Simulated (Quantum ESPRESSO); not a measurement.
# GaP (F-43m): phonons against volume, part 2 of 8

Which modes of GaP drive its thermal expansion?

What experiment has found for this phase:
- volume expansion coefficient 15.9 1e-6/K, heat capacity C_P per formula unit 44.2 J/mol/K and bulk modulus 88.7 GPa near room temperature (given in “High-Throughput Prediction of Finite-Temperature Properties using the Quasi-Harmonic Approximation”, 2016, arXiv:1603.06924)

Quantum ESPRESSO 7.5; DFT LDA, scalar-relativistic, plane waves, GBRV ultrasoft pseudopotentials.

So far, gap on the k-mesh (eV): step 2 (probe on a coarse mesh) 1.49.

### 3. Finding the static equilibrium

Phonons are second derivatives about a minimum, so cell and atoms are relaxed first, inside the symmetry of the start.

Input file relax.in:

```
 &control
    calculation='vc-relax',
    prefix='x',
    outdir='./tmp',
    pseudo_dir='./pseudo',
    tprnfor=.true.,
    tstress=.true.,
    forc_conv_thr=2.0d-05,
    etot_conv_thr=1.0d-07,
    nstep=40,
 /
 &system
    ibrav=0,
    nat=2,
    ntyp=2,
    ecutwfc=45.0,
    ecutrho=270.0,
    occupations='fixed',
    nbnd=14,
 /
 &electrons
    conv_thr=1.0d-11,
    mixing_beta=0.7,
    electron_maxstep=100,
 /
 &ions
 /
 &cell
    press_conv_thr=0.1,
 /
ATOMIC_SPECIES
 Ga     69.7230  Ga.upf
 P      30.9738  P.upf
CELL_PARAMETERS angstrom
     0.000000000    2.725250000    2.725250000
     2.725250000    0.000000000    2.725250000
     2.725250000    2.725250000    0.000000000
ATOMIC_POSITIONS crystal
 Ga     0.000000000   0.000000000   0.000000000
 P      0.250000000   0.250000000   0.250000000
K_POINTS automatic
 6 6 6 0 0 0
```

Command:

```sh
> OMP_NUM_THREADS=1 mpirun -n 8 pw.x -nk 8 -in relax.in > relax.out
```

What it wrote:

```text
[banner, memory and clock lines left out]
Program PWSCF v.7.5

     Message from routine setup:
     using ibrav=0 with symmetry is DISCOURAGED, use correct ibrav instead

     G-vector sticks info

     bravais-lattice index     =            0
     lattice parameter (alat)  =       7.2832  a.u.
     unit-cell volume          =     273.1780 (a.u.)^3
     number of atoms/cell      =            2
     number of atomic types    =            2
     number of electrons       =        24.00
     number of Kohn-Sham states=           14
     kinetic-energy cutoff     =      45.0000  Ry
     charge density cutoff     =     270.0000  Ry
     scf convergence threshold =      1.0E-11
     mixing beta               =       0.7000
     number of iterations used =            8  plain     mixing
     energy convergence thresh.=      1.0E-07
     force convergence thresh. =      2.0E-05
     press convergence thresh. =      1.0E-01
     Exchange-correlation=  SLA  PZ   NOGX NOGC
                           (   1   1   0   0   0   0   0)
     nstep                     =           40

     celldm(1)=   7.283166  celldm(2)=   0.000000  celldm(3)=   0.000000
     celldm(4)=   0.000000  celldm(5)=   0.000000  celldm(6)=   0.000000

     crystal axes: (cart. coord. in units of alat)
               a(1) = (   0.000000   0.707107   0.707107 )
               a(2) = (   0.707107   0.000000   0.707107 )
               a(3) = (   0.707107   0.707107   0.000000 )

     reciprocal axes: (cart. coord. in units 2 pi/alat)
               b(1) = ( -0.707107  0.707107  0.707107 )
               b(2) = (  0.707107 -0.707107  0.707107 )
               b(3) = (  0.707107  0.707107 -0.707107 )

     PseudoPot. # 1 for Ga read from file:
     ./pseudo/Ga.upf
     Pseudo is Ultrasoft + core correction, Zval = 19.0
     Using radial grid of  871 points,  6 beta functions with:
                l(1) =   0
                l(2) =   0
                l(3) =   1
                l(4) =   1
                l(5) =   2
                l(6) =   2
     Q(r) pseudized with  8 coefficients,  rinner =    1.250   1.250   1.250
                                                       1.250   1.250

     PseudoPot. # 2 for P  read from file:
     ./pseudo/P.upf
     Pseudo is Ultrasoft + core correction, Zval =  5.0
     Using radial grid of  903 points,  6 beta functions with:
                l(1) =   0
                l(2) =   0
                l(3) =   1
                l(4) =   1
                l(5) =   2
                l(6) =   2
     Q(r) pseudized with  8 coefficients,  rinner =    1.300   1.300   1.300
                                                       1.300   1.300

     atomic species   valence    mass     pseudopotential
     Ga               19.00    69.72300     Ga( 1.00)
     P                 5.00    30.97380     P ( 1.00)

     24 Sym. Ops. (no inversion) found

   Cartesian axes

     site n.     atom                  positions (alat units)
         1        Ga     tau(   1) = (   0.0000000   0.0000000   0.0000000  )
         2        P      tau(   2) = (   0.3535534   0.3535534   0.3535534  )

     number of k points=    16
                       cart. coord. in units 2pi/alat
        k(    1) = (   0.0000000   0.0000000   0.0000000), wk =   0.0092593
        k(    2) = (   0.1178511   0.1178511  -0.1178511), wk =   0.0740741
        k(    3) = (   0.2357023   0.2357023  -0.2357023), wk =   0.0740741
        k(    4) = (  -0.3535534  -0.3535534   0.3535534), wk =   0.0370370
        k(    5) = (   0.2357023   0.0000000  -0.0000000), wk =   0.0555556
        k(    6) = (   0.3535534   0.1178511  -0.1178511), wk =   0.2222222
        k(    7) = (  -0.2357023  -0.4714045   0.4714045), wk =   0.2222222
        k(    8) = (  -0.1178511  -0.3535534   0.3535534), wk =   0.2222222
        k(    9) = (   0.0000000  -0.2357023   0.2357023), wk =   0.1111111
        k(   10) = (   0.4714045   0.0000000  -0.0000000), wk =   0.0555556
        k(   11) = (  -0.1178511  -0.5892557   0.5892557), wk =   0.2222222
        k(   12) = (  -0.0000000  -0.4714045   0.4714045), wk =   0.1111111
        k(   13) = (  -0.7071068   0.0000000   0.0000000), wk =   0.0277778
        k(   14) = (  -0.2357023  -0.4714045   0.7071068), wk =   0.2222222
        k(   15) = (  -0.1178511  -0.3535534   0.5892557), wk =   0.2222222
        k(   16) = (  -0.7071068   0.2357023   0.0000000), wk =   0.1111111

     Dense  grid:    20395 G-vectors     FFT dimensions: (  40,  40,  40)

     Smooth grid:    11113 G-vectors     FFT dimensions: (  32,  32,  32)

     Initial potential from superposition of free atoms

     starting charge      22.9999, renormalised to      24.0000
     Starting wfcs are   16 randomized atomic wfcs

     per-process dynamical memory:    29.4 Mb

     Self-consistent Calculation

     iteration #  1     ecut=    45.00 Ry     beta= 0.70
     Davidson diagonalization with overlap
     ethr =  1.00E-02,  avg # of iterations =  3.2

     total energy              =    -425.90409110 Ry
     estimated scf accuracy    <       7.07267520 Ry

     iteration #  2     ecut=    45.00 Ry     beta= 0.70
     Davidson diagonalization with overlap
     ethr =  1.00E-02,  avg # of iterations =  3.1

     total energy              =    -429.81838374 Ry
     estimated scf accuracy    <       7.21149202 Ry

     iteration #  3     ecut=    45.00 Ry     beta= 0.70
     Davidson diagonalization with overlap
     ethr =  1.00E-02,  avg # of iterations =  2.5

     total energy              =    -430.61105142 Ry
     estimated scf accuracy    <       0.48494126 Ry

     iteration #  4     ecut=    45.00 Ry     beta= 0.70
     Davidson diagonalization with overlap
     ethr =  2.02E-03,  avg # of iterations =  1.6

     total energy              =    -430.56710098 Ry
     estimated scf accuracy    <       0.13730655 Ry

     iteration #  5     ecut=    45.00 Ry     beta= 0.70
     Davidson diagonalization with overlap
     ethr =  5.72E-04,  avg # of iterations =  2.0

     total energy              =    -430.59151915 Ry
     estimated scf accuracy    <       0.00288193 Ry

     iteration #  6     ecut=    45.00 Ry     beta= 0.70
     Davidson diagonalization with overlap
     ethr =  1.20E-05,  avg # of iterations =  5.3

     total energy              =    -430.59303659 Ry
     estimated scf accuracy    <       0.00016265 Ry

     iteration #  7     ecut=    45.00 Ry     beta= 0.70
     Davidson diagonalization with overlap
     ethr =  6.78E-07,  avg # of iterations =  4.1

     total energy              =    -430.59308002 Ry
     estimated scf accuracy    <       0.00009649 Ry

[...]
./pseudo/Ga.upf
     Pseudo is Ultrasoft + core correction, Zval = 19.0
     Using radial grid of  871 points,  6 beta functions with:
                l(1) =   0
                l(2) =   0
                l(3) =   1
                l(4) =   1
                l(5) =   2
                l(6) =   2
     Q(r) pseudized with  8 coefficients,  rinner =    1.250   1.250   1.250
                                                       1.250   1.250

     PseudoPot. # 2 for P  read from file:
     ./pseudo/P.upf
     Pseudo is Ultrasoft + core correction, Zval =  5.0
     Using radial grid of  903 points,  6 beta functions with:
                l(1) =   0
                l(2) =   0
                l(3) =   1
                l(4) =   1
                l(5) =   2
                l(6) =   2
     Q(r) pseudized with  8 coefficients,  rinner =    1.300   1.300   1.300
                                                       1.300   1.300

     atomic species   valence    mass     pseudopotential
     Ga               19.00    69.72300     Ga( 1.00)
     P                 5.00    30.97380     P ( 1.00)

     24 Sym. Ops. (no inversion) found

   Cartesian axes

     site n.     atom                  positions (alat units)
         1        Ga     tau(   1) = (   0.0000000   0.0000000  -0.0000000  )
         2        P      tau(   2) = (   0.3493566   0.3493566   0.3493566  )

     number of k points=    16
                       cart. coord. in units 2pi/alat
[...]
k(    9) = (   0.0000000  -0.2385337   0.2385337), wk =   0.1111111
        k(   10) = (   0.4770675   0.0000000  -0.0000000), wk =   0.0555556
        k(   11) = (  -0.1192669  -0.5963343   0.5963343), wk =   0.2222222
        k(   12) = (  -0.0000000  -0.4770675   0.4770675), wk =   0.1111111
        k(   13) = (  -0.7156012  -0.0000000   0.0000000), wk =   0.0277778
        k(   14) = (  -0.2385337  -0.4770675   0.7156012), wk =   0.2222222
        k(   15) = (  -0.1192669  -0.3578006   0.5963343), wk =   0.2222222
        k(   16) = (  -0.7156012   0.2385337  -0.0000000), wk =   0.1111111

     Dense  grid:    19795 G-vectors     FFT dimensions: (  40,  40,  40)

     Smooth grid:    10849 G-vectors     FFT dimensions: (  32,  32,  32)

     Initial potential from superposition of free atoms

     starting charge      22.9999, renormalised to      24.0000
     Starting wfcs are   16 randomized atomic wfcs

     per-process dynamical memory:    32.2 Mb

     Self-consistent Calculation

[...]
c_bands:  1 eigenvalues not converged
[...]
total energy              =    -430.59383156 Ry
[...]
iteration # 12     ecut=    45.00 Ry     beta= 0.70
     Davidson diagonalization with overlap
     ethr =  1.07E-10,  avg # of iterations =  3.8

     total energy              =    -430.59383157 Ry
     estimated scf accuracy    <       0.00000002 Ry

     iteration # 13     ecut=    45.00 Ry     beta= 0.70
     Davidson diagonalization with overlap
     ethr =  7.02E-11,  avg # of iterations =  1.8

     total energy              =    -430.59383157 Ry
     estimated scf accuracy    <          2.5E-09 Ry

     iteration # 14     ecut=    45.00 Ry     beta= 0.70
     Davidson diagonalization with overlap
     ethr =  1.02E-11,  avg # of iterations =  3.6

     total energy              =    -430.59383157 Ry
     estimated scf accuracy    <          8.4E-11 Ry

     iteration # 15     ecut=    45.00 Ry     beta= 0.70
     Davidson diagonalization with overlap
     ethr =  3.52E-13,  avg # of iterations =  4.4

     total energy              =    -430.59383157 Ry
     estimated scf accuracy    <          8.7E-11 Ry

     iteration # 16     ecut=    45.00 Ry     beta= 0.70
     Davidson diagonalization with overlap
     ethr =  3.52E-13,  avg # of iterations =  1.1

     total energy              =    -430.59383157 Ry
     estimated scf accuracy    <          5.3E-11 Ry

     iteration # 17     ecut=    45.00 Ry     beta= 0.70
     Davidson diagonalization with overlap
     ethr =  2.19E-13,  avg # of iterations =  1.0

     total energy              =    -430.59383157 Ry
     estimated scf accuracy    <          1.9E-11 Ry

     iteration # 18     ecut=    45.00 Ry     beta= 0.70
     Davidson diagonalization with overlap
     ethr =  1.00E-13,  avg # of iterations =  1.1

     total energy              =    -430.59383157 Ry
     estimated scf accuracy    <          5.7E-12 Ry

     iteration # 19     ecut=    45.00 Ry     beta= 0.70
     Davidson diagonalization with overlap
     ethr =  1.00E-13,  avg # of iterations =  1.1

     End of self-consistent calculation

          k = 0.0000 0.0000 0.0000 (  1363 PWs)   bands (ev):

[...]
k = 0.1193 0.1193-0.1193 (  1342 PWs)   bands (ev):

[...]
k = 0.2385 0.2385-0.2385 (  1356 PWs)   bands (ev):

[...]
k =-0.3578-0.3578 0.3578 (  1350 PWs)   bands (ev):

[...]
k = 0.2385 0.0000-0.0000 (  1335 PWs)   bands (ev):

[...]
k = 0.3578 0.1193-0.1193 (  1338 PWs)   bands (ev):

[...]
k =-0.2385-0.4771 0.4771 (  1348 PWs)   bands (ev):

[...]
k =-0.1193-0.3578 0.3578 (  1347 PWs)   bands (ev):

[...]
k = 0.0000-0.2385 0.2385 (  1354 PWs)   bands (ev):

   -85.7823 -85.7821 -85.7820  -6.7703  -6.6947  -6.6912  -6.6067  -6.5980
[...]
k = 0.4771 0.0000-0.0000 (  1347 PWs)   bands (ev):

   -85.7820 -85.7820 -85.7819  -6.8180  -6.6595  -6.6595  -6.6327  -6.5839
[...]
k =-0.1193-0.5963 0.5963 (  1331 PWs)   bands (ev):

   -85.7818 -85.7818 -85.7817  -6.8291  -6.6576  -6.6502  -6.6314  -6.5837
[...]
k =-0.0000-0.4771 0.4771 (  1316 PWs)   bands (ev):

   -85.7817 -85.7815 -85.7815  -6.8171  -6.6714  -6.6578  -6.6155  -6.5947
    -1.9081   1.3868   3.6732   5.9072  10.3157  13.9492

          k =-0.7156-0.0000 0.0000 (  1362 PWs)   bands (ev):

   -85.7822 -85.7822 -85.7822  -6.8437  -6.6446  -6.6403  -6.6403  -6.5778
    -1.6482   0.9405   5.1331   5.1331   9.3905   9.6071

          k =-0.2385-0.4771 0.7156 (  1348 PWs)   bands (ev):

   -85.7822 -85.7819 -85.7819  -6.8100  -6.6757  -6.6628  -6.6192  -6.5902
    -2.6257   2.2298   4.5291   5.7905  11.5125  12.2324

          k =-0.1193-0.3578 0.5963 (  1338 PWs)   bands (ev):

   -85.7820 -85.7818 -85.7817  -6.8163  -6.6758  -6.6553  -6.6153  -6.5939
    -1.9048   1.3220   4.0591   5.3341  11.8368  12.4019

          k =-0.7156 0.2385-0.0000 (  1336 PWs)   bands (ev):

   -85.7819 -85.7818 -85.7818  -6.8281  -6.6628  -6.6468  -6.6263  -6.5876
    -1.5668   1.0983   4.3894   4.4912  11.3041  11.5350

     highest occupied, lowest unoccupied level (ev):     7.9707    9.3905

!    total energy              =    -430.59383157 Ry
     estimated scf accuracy    <          1.7E-14 Ry

     The total energy is the sum of the following terms:
     one-electron contribution =    -392.85039350 Ry
     hartree contribution      =     204.84259559 Ry
     xc contribution           =     -53.72933869 Ry
     ewald contribution        =    -188.85669498 Ry

     convergence has been achieved in  19 iterations

     Forces acting on atoms (cartesian axes, Ry/au):

     atom    1 type  1   force =     0.00000000   -0.00000000    0.00000000
     atom    2 type  2   force =    -0.00000000   -0.00000000    0.00000000

     Total force =     0.000000     Total SCF correction =     0.000000

     Computing stress (Cartesian axis) and pressure

          total   stress  (Ry/bohr**3)                   (kbar)     P=       -0.68
  -0.00000465   0.00000000   0.00000000           -0.68        0.00        0.00
   0.00000000  -0.00000465   0.00000000            0.00       -0.68        0.00
  -0.00000000   0.00000000  -0.00000465           -0.00        0.00       -0.68

     XML data file, charge density, pseudopotentials, collected wavefunctions
```

The job ended after 6.3 s (8 MPI ranks of Arm Neoverse V2, shared host).

Relaxation path:

```tsv
step	energy less that of the first step (eV)	largest force (eV/Å)	volume (Å³)
1	0.0000	0.0000	40.48
2	-0.0097	0.0000	39.85
3	-0.0141	0.0000	39.01
4	-0.0141	0.0000	39.06
5	-0.0141	0.0000	39.06
6	-0.0101	0.0000	39.06
```

```tsv
conventional cell, symmetrised	before	after	change
a (Å)	5.451	5.386	-1.2 %
b (Å)	5.451	5.386	-1.2 %
c (Å)	5.451	5.386	-1.2 %
volume (Å³/atom)	20.24	19.53	-3.5 %
```

The relaxed structure:

```cif
data_structure
_symmetry_space_group_name_H-M 'P 1'
_symmetry_Int_Tables_number 1
_cell_length_a 3.8083
_cell_length_b 3.8083
_cell_length_c 3.8083
_cell_angle_alpha 60.000
_cell_angle_beta 60.000
_cell_angle_gamma 60.000
_cell_volume 39.06
loop_
_atom_site_label
_atom_site_type_symbol
_atom_site_fract_x
_atom_site_fract_y
_atom_site_fract_z
_atom_site_occupancy
Ga1 Ga 0.00000 0.00000 0.00000 1
P2 P 0.25000 0.25000 0.25000 1
```

This step gave:

| Quantity | Value |
| --- | --- |
| volume per atom | 19.53 Å³ |
| pressure | -0.068 GPa |
| gap on the k-mesh | 1.420 eV |

After the last step pw.x solved the final cell once more on a basis chosen for it, which moves the energy without moving the atoms.

(Part 2 of 8 ends here.)

[Logs are printed without paths, hosts, clocks, repeated set-up lines and the standing remarks that a program may print on its own settings, such as how far it seeks lower states.]

[Hosts, paths, dates, database ids (printed as entryN), source tags and the programs' standing remarks are cut or masked in the printed files.]

[A step with changed settings may run another functional than the one named; its input shows which.]

[Of the runs on displaced cells, only some may be shown.]
